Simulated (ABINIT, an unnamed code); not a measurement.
# CdTe (F-43m): bands and cutoff in G0W0 with ABINIT

Wanted: a converged G0W0 gap of CdTe (F-43m), or an estimate of the limit.

Calculated with ABINIT 10.8.3; PBE and many-body steps on it, plane waves.

## Step 1: The structure

It takes space group F-43m (No. 216, cubic). Conventional cell: a = 6.480 Å, b = 6.480 Å, c = 6.480 Å, α = 90.00°, β = 90.00°, γ = 90.00°. Nearest to Cd lie 4 Te at 2.81 Å. Te has 4 Cd at 2.81 Å nearest. Farther neighbours and most contacts between anions are not listed.

The cell and positions come from the Crystallography Open Database and are kept as given unless a step says otherwise. Spin-orbit coupling is left out unless a step names it.

## Step 2: Empty states on the mesh, 4×4×4 mesh, 636 bands

This step: ABINIT 10.8.3; DFT, PBE, plane waves, norm-conserving pseudopotentials.

The sums over transitions need many empty states on a uniform mesh; this step solves for them.

Input file run.abi:

```
acell 3*1.0 Angstrom
rprim 
  0.000000000000 3.240000000000 3.240000000000
  3.240000000000 0.000000000000 3.240000000000
  3.240000000000 3.240000000000 0.000000000000
ntypat 2
znucl 48 52
natom 2
typat 1 2
xred 
  0.000000000000 0.000000000000 0.000000000000
  0.250000000000 0.250000000000 0.250000000000
pp_dirpath "pseudos"
pseudos "Cd.upf, Te.upf"
ecut 47
ngkpt 4 4 4
nshiftk 1
shiftk 0 0 0
kptopt 1
chksymbreak 0
irdden 1
istwfk *1
nband 636
prtvol 0
optdriver 6
gwr_task "HDIAGO"
paral_kgb 0
occopt 1
indata_prefix "in"
outdata_prefix "out"
tmpdata_prefix "tmp"
```

Run with:

```sh
OMP_NUM_THREADS=1 mpirun -n 8 abinit run.abi > log
```

Log:

```text
.Version 10.8.3 of ABINIT. v10.8.2 released Aug 2026.

 Symmetries : space group F-4 3 m (#216); Bravais cF (face-center cubic)
[... echo of the input left out ...]
== DATASET  1 ==================================================================
-   mpi_nproc: 8, omp_nthreads: 1 (-1 if OMP is not activated)

--- !DatasetInfo
iteration_state: {dtset: 1, }
dimensions: {natom: 2, nkpt: 8, mband: 636, nsppol: 1, nspinor: 1, nspden: 1, mpw: 7120, }
cutoff_energies: {ecut:  47.0, pawecutdg:  -1.0, }
[...]
Direct band gap semiconductor
 Fundamental gap:     0.771 (eV)
   VBM:     4.101 (eV) at k: [ 0.0000E+00,  0.0000E+00,  0.0000E+00]
   CBM:     4.872 (eV) at k: [ 0.0000E+00,  0.0000E+00,  0.0000E+00]
 Direct gap:         0.771 (eV) at k: [ 0.0000E+00,  0.0000E+00,  0.0000E+00]

== END DATASET(S) ==============================================================
================================================================================

 -outvars: echo values of variables after computation  --------
           etotal      0.0000000000E+00
            nband         636
             nkpt           8
          spgroup         216
 [... the other variables as echoed above ...]

 Calculation completed.
```

It took 7.1 min on 8 MPI ranks of Intel Xeon Platinum 8375C at 2.90GHz (Ice Lake), shared host; peak memory 22 GiB.

Numbers from this step:

```yaml
gap: 0.7713 eV
k_of_the_valence_top: 0, 0, 0
k_of_the_conduction_bottom: 0, 0, 0
least_direct_gap: 0.7713 eV
k_points_computed: 8
lowest_point_of_the_top_converged_band_above_the_valence_top: 237.8588 eV
```

On this mesh the gap is 0.771 eV.

The density comes from a self-consistent run that is not shown.

## Step 3: Screening, 4×4×4 mesh, 94 bands, screening to 114.3 eV

The RPA dielectric matrix is built and inverted for each q.

This step: RPA screening on PBE, plane waves, norm-conserving pseudopotentials.

Changes to run.abi since step 2:

```diff
@@ -20,10 +20,11 @@
 chksymbreak 0
-irdden 1
 istwfk *1
-nband 636
-prtvol 0
-optdriver 6
-gwr_task "HDIAGO"
-paral_kgb 0
 occopt 1
+irdwfk 1
+optdriver 3
+nband 94
+ecuteps 4.2
+inclvkb 2
+awtr 1
+symchi 1
 indata_prefix "in"
```

Log:

```text
.Version 10.8.3 of ABINIT. v10.8.2 released Aug 2026.

 Symmetries : space group F-4 3 m (#216); Bravais cF (face-center cubic)
[... echo of the input left out ...]
== DATASET  1 ==================================================================
-   mpi_nproc: 8, omp_nthreads: 1 (-1 if OMP is not activated)

--- !DatasetInfo
iteration_state: {dtset: 1, }
dimensions: {natom: 2, nkpt: 8, mband: 94, nsppol: 1, nspinor: 1, nspden: 1, mpw: 7120, }
cutoff_energies: {ecut:  47.0, pawecutdg:  -1.0, }
electrons: {nelect:   3.60000000E+01, charge:   0.00000000E+00, occopt:   1.00000000E+00, tsmear:   1.00000000E-02, }

 SCREENING: Calculation of the susceptibility and dielectric matrices

 Based on a program developped by R.W. Godby, V. Olevano, G. Onida, and L. Reining.
 Incorporated in ABINIT by V. Olevano, G.-M. Rignanese, and M. Torrent.
.Using double precision arithmetic ; gwpc =  8

[... cell and pseudopotentials left out ...]
--------------------------------------------------------------------------------

 ==== K-mesh for the wavefunctions ====
 Number of points in the irreducible wedge :     8
[... list of points left out ...]
 Together with 24 symmetry operations and time-reversal symmetry
 yields    64 points in the full Brillouin Zone.

 ==== Q-mesh for the screening function ====
 Number of points in the irreducible wedge :     8
[... list of points left out ...]
 Together with 24 symmetry operations and time-reversal symmetry
 yields    64 points in the full Brillouin Zone.

 setmesh: FFT mesh size selected  =    36x   36x   36
          total number of points  =        46656

 vcoul_init : cutoff-mode = AUXILIARY_FUNCTION
 q-points for optical limit:   1
     1)      0.000010    0.000020    0.000030

- screening: taking advantage of time-reversal symmetry
- Maximum band index for partially occupied states nbvw = 18
- Remaining bands to be divided among processors   nbcw = 76
- Number of bands treated by each node ~9

 Number of electrons calculated from density =   36.0000; Expected =   36.0000
 average of density, n =  0.078423
 r_s =    1.4493
 omega_plasma =   27.0132 [eV]

 calculating chi0 at frequencies [eV] :
  1    0.000000E+00    0.000000E+00
  2    0.000000E+00    2.701320E+01

--------------------------------------------------------------------------------
  q-point number  1        q = ( 0.000000, 0.000000, 0.000000) [r.l.u.]
--------------------------------------------------------------------------------
[... chi0 elements left out ...]
 For q-point:  0.000010 0.000020 0.000030
  dielectric constant =  28.4127
  dielectric constant without local fields =  29.8087

  Average fulfillment of the sum rule on Im[epsilon] for q-point    1 :     54.27  [%]
[... wings left out ...]
  q-point number  2        q = ( 0.250000, 0.000000, 0.000000) [r.l.u.]
--------------------------------------------------------------------------------
[... chi0 elements left out ...]
  Average fulfillment of the sum rule on Im[epsilon] for q-point    2 :     69.99  [%]

 [... 6 further q-points ...]
```

It took 86 s on 8 MPI ranks; peak memory 2.3 GiB; 11 min of CPU time.

This step gave:

```
ε∞ with local fields, on this mesh, along the program's q direction : 28.41
the same without local fields                                       : 29.81
plasma frequency                                                    : 27.01 eV
plane waves in the screening matrix                                 : 169
```

Local fields lower ε∞ by 5 %.

## Step 4: 94 bands, 114.3 eV

The self-energy is evaluated for the states that the input lists, and the levels follow from it, in one-shot runs by the linearised quasiparticle equation.

This step: G0W0 on PBE, plane waves, norm-conserving pseudopotentials.

Changes to run.abi since step 3:

```diff
@@ -23,8 +23,15 @@
 irdwfk 1
-optdriver 3
+optdriver 4
 nband 94
+gwcalctyp 0
+ecutsigx 47
+symsigma 1
+nkptgw 1
+kptgw 
+  0.0000000000 0.0000000000 0.0000000000
+bdgw 
+  16 22
 ecuteps 4.2
-inclvkb 2
-awtr 1
-symchi 1
+irdscr 1
+ppmodel 1
 indata_prefix "in"
```

Log:

```text
.Version 10.8.3 of ABINIT. v10.8.2 released Aug 2026.

 Symmetries : space group F-4 3 m (#216); Bravais cF (face-center cubic)
[... echo of the input left out ...]
== DATASET  1 ==================================================================
-   mpi_nproc: 8, omp_nthreads: 1 (-1 if OMP is not activated)

--- !DatasetInfo
iteration_state: {dtset: 1, }
dimensions: {natom: 2, nkpt: 8, mband: 94, nsppol: 1, nspinor: 1, nspden: 1, mpw: 7120, }
cutoff_energies: {ecut:  47.0, pawecutdg:  -1.0, }
electrons: {nelect:   3.60000000E+01, charge:   0.00000000E+00, occopt:   1.00000000E+00, tsmear:   1.00000000E-02, }

 SIGMA: Calculation of the GW corrections

 Based on a program developped by R.W. Godby, V. Olevano, G. Onida, and L. Reining.
 Incorporated in ABINIT by V. Olevano, G.-M. Rignanese, and M. Torrent.
.Using double precision arithmetic ; gwpc =  8

[... cell and pseudopotentials left out ...]
--------------------------------------------------------------------------------

 ==== K-mesh for the wavefunctions ====
 Number of points in the irreducible wedge :     8
[... list of points left out ...]
 Together with 24 symmetry operations and time-reversal symmetry
 yields    64 points in the full Brillouin Zone.

 ==== Q-mesh for screening function ====
 Number of points in the irreducible wedge :     8
[... list of points left out ...]
 Together with 24 symmetry operations and time-reversal symmetry
 yields    64 points in the full Brillouin Zone.

 vcoul_init : cutoff-mode = AUXILIARY_FUNCTION
 q-points for optical limit:   1
     1)      0.000010    0.000020    0.000030
 setmesh: FFT mesh size selected  =    54x   54x   54
          total number of points  =       157464

 Number of electrons calculated from density =   36.0000; Expected =   36.0000
 average of density, n =  0.078423
 r_s =    1.4493
 omega_plasma =   27.0132 [eV]

 === KS Band Gaps ===
  >>>> For spin  1
   Minimum direct gap =   0.7713 [eV], located at k-point      :   0.0000  0.0000  0.0000
   Fundamental gap    =   0.7713 [eV], Top of valence bands at :   0.0000  0.0000  0.0000
                                       Bottom of conduction at :   0.0000  0.0000  0.0000
 SIGMA fundamental parameters:
 PLASMON POLE MODEL  1
 number of plane-waves for SigmaX                 7119
 number of plane-waves for SigmaC and W            169
 number of plane-waves for wavefunctions          7119
 number of bands                                    94
 number of independent spin polarizations            1
 number of spinorial components                      1
 number of k-points in IBZ                           8
 number of q-points in IBZ                           8
 number of symmetry operations                      24
 number of k-points in BZ                           64
 number of q-points in BZ                           64
 number of frequencies for dSigma/dE                 9
 frequency step for dSigma/dE [eV]                0.25
 number of omega for Sigma on real axis              0
 max omega for Sigma on real axis  [eV]           0.00
 zcut for avoiding poles [eV]                     0.10

 EPSILON^-1 parameters (SCR file):
 dimension of the eps^-1 matrix on file            169
 dimension of the eps^-1 matrix used               169
 number of plane-waves for wavefunctions          7119
 number of bands                                    94
 number of q-points in IBZ                           8
 number of frequencies                               2
 number of real frequencies                          1
 number of imag frequencies                          1

 matrix elements of self-energy operator (all in [eV])

 Perturbative Calculation

--- !SelfEnergy_ee
iteration_state: {dtset: 1, }
kpoint     : [   0.000,    0.000,    0.000, ]
spin       : 1
KS_gap     :    0.771
QP_gap     :    1.870
Delta_QP_KS:    1.099
data: !SigmaeeData |
     Band     E0 <VxcDFT>   SigX SigC(E0)      Z dSigC/dE  Sig(E)    E-E0       E
       16   4.101 -13.619 -16.526   1.821   0.796  -0.257 -14.484  -0.864   3.237
       17   4.101 -13.619 -16.526   1.821   0.796  -0.257 -14.484  -0.864   3.237
       18   4.101 -13.619 -16.526   1.821   0.796  -0.257 -14.484  -0.864   3.237
       19   4.872 -11.612  -7.991  -3.331   0.808  -0.237 -11.378   0.234   5.107
       20   8.727  -9.965  -5.612  -3.911   0.806  -0.241  -9.609   0.357   9.084
       21   8.727  -9.965  -5.612  -3.911   0.806  -0.241  -9.609   0.357   9.084
       22   8.727  -9.965  -5.612  -3.911   0.806  -0.241  -9.609   0.357   9.084

== END DATASET(S) ==============================================================
================================================================================

 -outvars: echo values of variables after computation  --------
           etotal      0.0000000000E+00
            nband          94
             nkpt           8
          spgroup         216
 [... the other variables as echoed above ...]

 Calculation completed.
```

Run time: 11 s. Hardware: 8 MPI ranks; peak memory 2 GiB.

Numbers from this step:

* G0W0 gap on the points computed: 1.87 eV
* starting gap on the mesh: 0.7713 eV
* k of the valence top: 0, 0, 0
* k of the conduction bottom: 0, 0, 0
* Z at the valence top: 0.796
* Z at the conduction bottom: 0.808
* least direct G0W0 gap on the computed points: 1.87 eV

The gap on the mesh goes from 0.77 eV to 1.87 eV, a correction of +1.10 eV.

## Step 5: Screening, 4×4×4 mesh, 267 bands, screening to 212.2 eV

This step: RPA screening on PBE, plane waves, norm-conserving pseudopotentials.

Changes to run.abi since step 4:

```diff
@@ -23,15 +23,8 @@
 irdwfk 1
-optdriver 4
-nband 94
-gwcalctyp 0
-ecutsigx 47
-symsigma 1
-nkptgw 1
-kptgw 
-  0.0000000000 0.0000000000 0.0000000000
-bdgw 
-  16 22
-ecuteps 4.2
-irdscr 1
-ppmodel 1
+optdriver 3
+nband 267
+ecuteps 7.8
+inclvkb 2
+awtr 1
+symchi 1
 indata_prefix "in"
```

Log:

```text
.Version 10.8.3 of ABINIT. v10.8.2 released Aug 2026.

 Symmetries : space group F-4 3 m (#216); Bravais cF (face-center cubic)
[... echo of the input left out ...]
== DATASET  1 ==================================================================
-   mpi_nproc: 8, omp_nthreads: 1 (-1 if OMP is not activated)

--- !DatasetInfo
iteration_state: {dtset: 1, }
dimensions: {natom: 2, nkpt: 8, mband: 267, nsppol: 1, nspinor: 1, nspden: 1, mpw: 7120, }
cutoff_energies: {ecut:  47.0, pawecutdg:  -1.0, }
electrons: {nelect:   3.60000000E+01, charge:   0.00000000E+00, occopt:   1.00000000E+00, tsmear:   1.00000000E-02, }

 SCREENING: Calculation of the susceptibility and dielectric matrices

 Based on a program developped by R.W. Godby, V. Olevano, G. Onida, and L. Reining.
 Incorporated in ABINIT by V. Olevano, G.-M. Rignanese, and M. Torrent.
.Using double precision arithmetic ; gwpc =  8

[... cell and pseudopotentials left out ...]
--------------------------------------------------------------------------------

 ==== K-mesh for the wavefunctions ====
 Number of points in the irreducible wedge :     8
[... list of points left out ...]
 Together with 24 symmetry operations and time-reversal symmetry
 yields    64 points in the full Brillouin Zone.

 ==== Q-mesh for the screening function ====
 Number of points in the irreducible wedge :     8
[... list of points left out ...]
 Together with 24 symmetry operations and time-reversal symmetry
 yields    64 points in the full Brillouin Zone.

 setmesh: FFT mesh size selected  =    40x   40x   40
          total number of points  =        64000

 vcoul_init : cutoff-mode = AUXILIARY_FUNCTION
 q-points for optical limit:   1
     1)      0.000010    0.000020    0.000030

- screening: taking advantage of time-reversal symmetry
- Maximum band index for partially occupied states nbvw = 18
- Remaining bands to be divided among processors   nbcw = 249
- Number of bands treated by each node ~31

 Number of electrons calculated from density =   36.0000; Expected =   36.0000
 average of density, n =  0.078423
 r_s =    1.4493
 omega_plasma =   27.0132 [eV]

 calculating chi0 at frequencies [eV] :
  1    0.000000E+00    0.000000E+00
  2    0.000000E+00    2.701320E+01

--------------------------------------------------------------------------------
  q-point number  1        q = ( 0.000000, 0.000000, 0.000000) [r.l.u.]
--------------------------------------------------------------------------------
[... chi0 elements left out ...]
 For q-point:  0.000010 0.000020 0.000030
  dielectric constant =  28.4928
  dielectric constant without local fields =  29.8356

  Average fulfillment of the sum rule on Im[epsilon] for q-point    1 :     95.43  [%]
[... wings left out ...]
  q-point number  2        q = ( 0.250000, 0.000000, 0.000000) [r.l.u.]
--------------------------------------------------------------------------------
[... chi0 elements left out ...]
  Average fulfillment of the sum rule on Im[epsilon] for q-point    2 :    110.49  [%]

 [... 6 further q-points ...]
```

Run time: 8.9 min. Hardware: 8 MPI ranks; peak memory 4.5 GiB.

This step gave:

- ε∞ with local fields, on this mesh, along the program's q direction: 28.49
- the same without local fields: 29.84
- plasma frequency: 27.01 eV
- plane waves in the screening matrix: 531

[end of part 1 of 2]

[Paths, hosts, dates, memory and timing lines, banners, echoed tables and standing remarks are left out of the program output.]

[Logs are printed without paths, hosts, clocks, repeated set-up lines and the standing remarks that a program may print on its own settings, such as how far it seeks lower states.]

[Runs of the session that timed out or met a known fault of the program may be left out.]

[Hosts, paths, dates, database ids (printed as entryN), source tags and the programs' standing remarks are cut or masked in the printed files.]

[G0W0 gaps are taken among the corrected bands and points alone; a level outside them can change the order at an edge.]

[Where the unnamed code stands beside ABINIT at settings called matched, ABINIT's density can come from a denser mesh and the files from another edition; pairs whose starting gaps differed by over 0.03 eV were left out, so agreement reads better than it is.]
